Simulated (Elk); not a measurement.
# Collinear magnetic orders of CaFeAsF with Elk

Does CaFeAsF prefer parallel or opposed moments, or none?

Calculated with Elk 11.2.3 (patched build); PBE; all-electron APW+lo, Dirac cores, scalar-relativistic bands.

Most raw output is cut from this account.

### Step 1. Set-up

Symmetry: Pmmn, No. 59, orthorhombic system. Conventional cell: a = 3.933 Å, b = 3.981 Å, c = 9.019 Å, α = 90.00°, β = 90.00°, γ = 90.00°. Nearest to Ca lie 4 F at 2.36 to 2.37 Å and 4 As at 3.21 Å. Nearest to Fe lie 4 As at 2.51 to 2.62 Å and 4 Fe at 2.80 Å. Nearest to As lie 4 Fe at 2.51 to 2.62 Å and 4 Ca at 3.21 Å. F has 4 Ca at 2.36 to 2.37 Å nearest. Farther neighbours and most contacts between anions are not listed.

The cell comes from a database of computed structures and need not be the stable phase.

### Step 2. Order 1, typed as ferro ++

The parallel start comes first: it fits the smallest cell, keeps the most symmetry and shows whether parallel moments form.

The last three numbers of an atom's line are a seed field in its sphere. It points against the wanted moment and shrinks by the factor reducebf each loop.

Contents of elk.in:

```
tasks
  0
  33
  73

xctype
  20

rgkmax
  7.0

nempty
  8

swidth
  0.001837

reducebf
  0.5

epsengy
  1e-05

maxscl
  100

lmaxi
  3

spinpol
  .true.

sppath
  './'

avec
  7.43292779613 0.00000000000 0.00000000000
  0.00000000000 7.52352126655 0.00000000000
  0.00000000000 0.00000000000 17.04328496046

atoms
  4
  'Ca.in'
  2
  0.5000000000 0.0000000000 0.1440950000   0.000000 0.000000 0.000000
  0.0000000000 0.5000000000 0.8559050000   0.000000 0.000000 0.000000
  'Fe.in'
  2
  0.5000000000 0.5000000000 0.4918570000   0.000000 0.000000 -0.140000
  0.0000000000 0.0000000000 0.5081430000   0.000000 0.000000 -0.140000
  'As.in'
  2
  0.5000000000 0.0000000000 0.6809000000   0.000000 0.000000 0.000000
  0.0000000000 0.5000000000 0.3191000000   0.000000 0.000000 0.000000
  'F.in'
  2
  0.5000000000 0.5000000000 0.0005490000   0.000000 0.000000 0.000000
  0.0000000000 0.0000000000 0.9994510000   0.000000 0.000000 0.000000

ngridk
  8 8 4

plot3d
  0 0 0
  1 0 0
  0 1 0
  0 0 1
  20 20 46
```

The run is started by

```sh
OMP_NUM_THREADS=4 elk
```

The job ended after 20 min (4 threads of Arm Neoverse V2, shared host; peak memory 0.59 GiB).

Spin moment in the muffin-tin sphere by atom:

```csv
atom,spin moment in the muffin-tin sphere (μB)
Ca1,0.01
Ca2,0.01
Fe3,2.76
Fe4,2.76
As5,-0.02
As6,-0.02
F7,0.00
F8,0.00
```

This step gave:

| Property | Result |
| --- | --- |
| density of states at the Fermi level | 5.446 states/eV/cell |
| moment between the spheres | 0.1741 μB |
| magnetization | 5.690 μB |
| final state | ferromagnetic |

After 22 cycles the largest moment stands at 2.76 μB.

### Step 3. Start 2: antiferro +-

An opposed order shows whether the pairs that it reverses prefer unlike signs.

elk.in, as its differences from that of step 2:

```diff
@@ -2,4 +2,2 @@
   0
-  33
-  73
 
@@ -49,3 +47,3 @@
   0.5000000000 0.5000000000 0.4918570000   0.000000 0.000000 -0.140000
-  0.0000000000 0.0000000000 0.5081430000   0.000000 0.000000 -0.140000
+  0.0000000000 0.0000000000 0.5081430000   0.000000 0.000000 0.140000
   'As.in'
@@ -61,8 +59 @@
   8 8 4
-
-plot3d
-  0 0 0
-  1 0 0
-  0 1 0
-  0 0 1
-  20 20 46
```

The run is started by

```sh
OMP_NUM_THREADS=4 elk
```

Wall time 25 min (4 threads); peak memory 0.6 GiB.

Spin moment in the muffin-tin sphere by atom:

| atom | spin moment in the muffin-tin sphere (μB) |
| --- | --- |
| Ca1 | 0.00 |
| Ca2 | 0.00 |
| Fe3 | 2.55 |
| Fe4 | -2.55 |
| As5 | 0.00 |
| As6 | 0.00 |
| F7 | 0.00 |
| F8 | 0.00 |

Read from the output:

- density of states at the Fermi level: 5.090 states/eV/cell
- moment between the spheres: 0 μB
- magnetization: 0 μB
- final state: antiferromagnetic

It lies 35.6 meV a seeded atom under the first start, and its largest moment is 2.55 μB against 2.76 μB.

### Step 4. Start 3: no spin polarisation

A run without seeds gives the energy of the state without moments.

elk.in, as its differences from that of step 3:

```diff
@@ -15,5 +15,2 @@
 
-reducebf
-  0.5
-
 epsengy
@@ -26,5 +23,2 @@
   3
-
-spinpol
-  .true.
 
@@ -46,4 +40,4 @@
   2
-  0.5000000000 0.5000000000 0.4918570000   0.000000 0.000000 -0.140000
-  0.0000000000 0.0000000000 0.5081430000   0.000000 0.000000 0.140000
+  0.5000000000 0.5000000000 0.4918570000   0.000000 0.000000 0.000000
+  0.0000000000 0.0000000000 0.5081430000   0.000000 0.000000 0.000000
   'As.in'
```

The run is started by

```sh
OMP_NUM_THREADS=4 elk
```

Wall time 2.3 min (4 threads); peak memory 0.22 GiB.

This step gave:

- density of states at the Fermi level: 6.442 states/eV/cell
- final state: non-magnetic (no spin polarisation)

It lies 375 meV a seeded atom over the first start.

### Step 5. Energies of the orders

These are free energies at a smearing of 0.05 eV, so its entropy term is in the differences. They are divided by the number of seeded atoms, so that cells of unlike size compare.

Orders:

```csv
start,final state,typed order kept,energy over the lowest (meV a seeded atom),largest sphere moment (μB),net moment (μB a primitive cell),DOS at the Fermi level (states/eV a primitive cell),mesh matched,CPU time (s)
ferro ++,ferromagnetic,yes,35.58,2.765,5.69,5.446,yes,4673
antiferro +-,antiferromagnetic,yes,0,2.554,0,5.09,yes,5918
no spin polarisation,non-magnetic,-,410.7,0,0,6.442,yes,550
```

### Step 6. Results

```json
{
 "lowest state found": "antiferromagnetic (typed antiferro +-)",
 "largest site moment": "2.55 μB",
 "next state": "ferromagnetic, 35.6 meV a seeded atom higher",
 "energy gained by spin polarisation": "411 meV a seeded atom"
}
```

What this shows: The lowest state found is antiferromagnetic, reached from the start antiferro +-, with moments up to 2.55 μB. The next state costs 36 meV a seeded atom. Forming the largest moments gains far more than ordering them, so they should outlast the ordering temperature. Only 3 starts are shown; other collinear patterns, canted and longer-period orders are not. With a GGA and lmaxo under 10 this build's totals carry angular errors that reach some ten meV an atom in oxides, so smaller differences are in doubt.

[Logs and program files are shortened in this print: banners, set-up blocks, solver, clock and traceback lines can be left out without a mark of their own.]

[Logs are printed without paths, hosts, clocks, repeated set-up lines and the standing remarks that a program may print on its own settings, such as how far it seeks lower states.]

[Hosts, paths, dates, database ids (printed as entryN), source tags and the programs' standing remarks are cut or masked in the printed files.]

[Where a cell is said to come from a database of computed structures, the database is the Materials Project.]
